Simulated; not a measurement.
# Effective band structure of OsSi with a Os vacancy, part 2 of 2

Wanted: the spectral function A(k,E) of OsSi with a Os vacancy along the parent's path. Spin–orbit coupling is left out of the bands throughout.

DFT, PBEsol, plane-wave PAW, default files, scalar-relativistic.

So far. Step 2 (The host crystal): At -1.7 GPa the cell is away from the equilibrium volume of this level: left free, it would shrink.

## Step 4: Effective bands (continued)

Shapes are the site's partial DOS without matrix elements, which overweights lines from ligand s bands. Table of intensity by emission energy less the core level's binding energy, zero at the Fermi level; read off at these points; values in % of the unpolarised maximum:

```csv
emission energy less the core level's binding energy (eV),Os L-beta5,Si K-beta,"Si L2,3"
-15.50,7.66,0.664,0.0201
-15.00,8.45,0.801,0.0273
-14.50,9.38,1.02,0.0495
-14.00,10.5,1.51,1.04
-13.50,11.8,2.87,6.33
-13.00,13.3,5.28,11.1
-12.50,15.2,8.15,14.3
-12.00,17.3,11.3,17.2
-11.50,19.9,15.0,24.3
-11.00,22.9,17.8,25.3
-10.50,26.2,22.4,39.4
-10.00,29.8,26.2,64.7
-9.62,32.7,27.3,99.0
-9.50,33.7,27.0,96.8
-9.00,37.8,23.8,32.0
-8.50,42.4,24.6,13.7
-8.00,47.5,31.8,11.5
-7.50,53.4,44.1,8.71
-7.00,59.9,70.4,7.51
-6.50,66.7,98.3,11.5
-6.32,69.2,99.9,10.2
-6.00,73.5,94.2,7.63
-5.50,80.1,83.3,5.10
-5.00,86.1,87.6,2.04
-4.50,91.3,84.9,1.29
-4.00,95.7,57.5,1.25
-3.50,98.8,46.5,2.66
-3.00,100.0,50.4,4.99
-2.50,98.6,52.6,7.39
-2.00,94.4,45.6,6.85
-1.50,87.3,39.4,9.12
-1.00,78.3,33.2,8.54
-0.50,68.4,22.6,8.34
0.00,58.5,15.4,7.28
0.50,49.5,5.72,0.224
1.00,41.6,2.82,0.0232
```

Sums over each group's atoms; left-over states aren't shared out by site. Site centres, by row:

```csv
group,element,shell,occupied states,centre of occupied part (eV),centre up to the window's top (eV)
Os1,Os,6s,1.95,-7.513,-5.65
Os1,Os,5d,21.9,-3.751,-2.799
Os3,Os,6s,1.802,-8.16,-4.847
Os3,Os,5d,21.71,-3.94,-2.832
Os7,Os,6s,0.613,-7.947,-6.84
Os7,Os,5d,7.236,-3.796,-2.734
Si8,Si,3s,9.752,-8.808,-5.59
Si8,Si,3p,20.85,-5.47,-3.509
```

Table of broadened DOS, unweighted empty DOS by E, zero at the Fermi level; read off at these points:

```csv
E (eV),"broadened DOS, unweighted empty DOS (states/eV/cell)"
-0.93,7.3e-5
-0.82,5.2e-4
-0.72,0.00299
-0.62,0.0142
-0.53,0.0556
-0.42,0.179
-0.33,0.476
-0.23,1.05
-0.12,1.93
-0.03,2.97
0.17,4.40
0.28,4.45
0.38,4.22
0.47,3.99
0.57,3.96
0.68,4.16
0.78,4.52
0.88,5.03
0.97,5.76
1.07,6.80
1.18,8.20
1.27,9.82
1.38,11.3
1.48,12.3
1.57,12.4
1.68,11.8
1.77,10.6
1.88,9.24
2.08,6.88
2.17,5.98
2.27,5.30
2.38,4.87
2.48,4.72
2.58,4.86
2.67,5.24
2.77,5.80
2.88,6.47
2.98,7.16
```

The spectra weight each projected shell by its atomic cross section (Dirac–Hartree–Slater) and angular factor, for linear light with the analyser at 30° from the polarisation. Broadening, on top of any smearing of the DOS itself: a Gaussian of 0.45 eV and a Lorentzian of 0.2 eV plus 0 times the binding energy (full widths), Fermi edge at 300 K. Curves are cut 10 eV under the photon energy, above any shell that the free atom's threshold puts out of reach, or at the lower edge of the window: 11.2 eV at 21.2 eV, 15.6 eV at 100 eV, 15.6 eV at 1486.7 eV, 15.6 eV at 2150 eV and 15.6 eV at 8047.8 eV. A star in tables and legends marks shells that hold the states left over by the projection (1.9 % of the filled ones), a stand-in for orbitals that the files don't project on. Dipole terms alone, which is rough above 3 keV; no background, satellites or final-state effects.

Share of each shell in the spectrum's area (%), by photon energy:

```csv
shell,21.2 eV,100 eV,1486.7 eV,2150 eV,8047.8 eV
Os 6s,0.1,0.5,1.4,1.6,5.0
Os 5d,97.0,72.4,90.9,92.0,88.4
Si 3s,0.9,9.9,6.0,5.3,5.7
Si 3p,1.6,17.2,1.5,0.9,0.2
```

States with weight above 0.08 nearest the zero at Γ of the zone, within the window kept, -9.0 to 3.5 eV (levels that the program groups as degenerate share a row):

```csv
E (eV),"weight, total"
-5.66,1.17
-5.06,0.43
-2.38,0.26
-1.44,1.09
-0.35,1.22
2.39,2.32
2.50,0.65
3.35,0.18
```

States with weight above 0.08 nearest the zero at X of the zone, within the window kept, -9.0 to 3.5 eV (levels that the program groups as degenerate share a row):

```csv
E (eV),"weight, total"
-5.06,0.27
-4.65,0.33
-3.53,1.00
-3.08,0.67
-2.38,0.37
-1.44,0.25
-0.35,0.58
1.56,0.38
1.78,0.33
3.35,0.12
```

States with weight above 0.08 nearest the zero at M of the zone, within the window kept, -9.0 to 3.5 eV (levels that the program groups as degenerate share a row):

```csv
E (eV),"weight, total"
-4.58,1.00
-4.25,0.98
-3.08,0.32
-2.51,1.00
-2.38,0.17
-1.44,0.38
1.38,0.33
1.47,0.38
3.35,0.81
3.36,0.60
```

States with weight above 0.08 nearest the zero at R of the zone, within the window kept, -9.0 to 3.5 eV (levels that the program groups as degenerate share a row):

```csv
E (eV),"weight, total"
-7.18,2.77
-3.40,0.99
-2.38,0.12
1.47,0.69
1.56,0.78
2.39,0.67
2.50,2.26
```

The largest force component on a free atom is 0.001 eV/Å, so the atoms are at rest for these settings too. At the Fermi level the DOS is 6.12 states/eV a cell, and on the broadened curves Os 5d holds 51 % of the total there.

## Step 5: Results

```yaml
least_gap_of_the_main_run_on_its_meshes_and_path: under 0.05 eV or none
weight_of_the_stored_levels_near_the_edges_6_ev_each_way_at_most_held_by_levels_of_under_half_a_state: 45 %, in 15.8 levels a point
strongest_listed_peak_within_13_ev_of_the_zero_at_1486p7_ev: 2.3 eV binding, mostly Os 5d
strongest_listed_peak_within_13_ev_of_the_zero_at_21p2_ev: 2.3 eV binding, mostly Os 5d
os_5d_centre_of_the_filled_part: -3.84 eV (7.3 states an atom)
```

In words: In OsSi with a Os vacancy, 31 % of the unfolded weight of the stored levels near the edges (6 eV each way at most) lies in levels of weight 0.8 or more, which follow one band of the small cell, and 45 % in levels under 0.5; close or degenerate levels can share a band's weight without a visible splitting, and the cell has no clear gap on its mesh. At 21.2 eV the valence spectrum has its highest listed peaks within 10.8 eV at 2.3 eV (Os 5d), 5.1 eV (Os 5d) and 6.2 eV (Os 5d). At 1486.7 eV the valence spectrum has its highest listed peaks within 13 eV at 2.3 eV (Os 5d), 5.1 eV (Os 5d), 6.3 eV (Os 5d) and 9.6 eV (Os 5d). The shell named is the one with most of the intensity, cross sections included, not always the one with most states there. The structure comes from a computed Materials Project entry, not from a measurement. Spin–orbit coupling is left out, which matters for the heavy atoms here. Point labels of the unfolded spectra are those of the small cell's ideal zone; band tables of other cells use their own zones, and a strained cell shifts the points a little. One cell of 15 atoms and one direction of each star were sampled; over many such cells the split levels would merge into broadened bands.

What the underlying runs cost (PBEsol, cutoff 420 eV), all on 4 threads of Intel Xeon at 2.60GHz (Ice Lake), shared host:

| run | formula | atoms | k-mesh | wall time |
| --- | --- | --- | --- | --- |
| SCF | SiOs | 2 | 8×8×8 | 0.45 s |
| relaxation of atoms | Si8Os7 | 15 | 6×6×6 | 10 s |
| SCF, states at listed k-points and DOS | Si8Os7 | 15 | 6×6×6 | 13 s |

[Logs are printed without paths, hosts, clocks, repeated set-up lines and the standing remarks that a program may print on its own settings, such as how far it seeks lower states.]

[Hosts, paths, dates, database ids (printed as entryN), source tags and the programs' standing remarks are cut or masked in the printed files.]

[Maps of the electrostatic potential energy from the program leave out the sawtooth potential of an applied field or a dipole correction, so their vacuum need not be flat; work functions include it.]
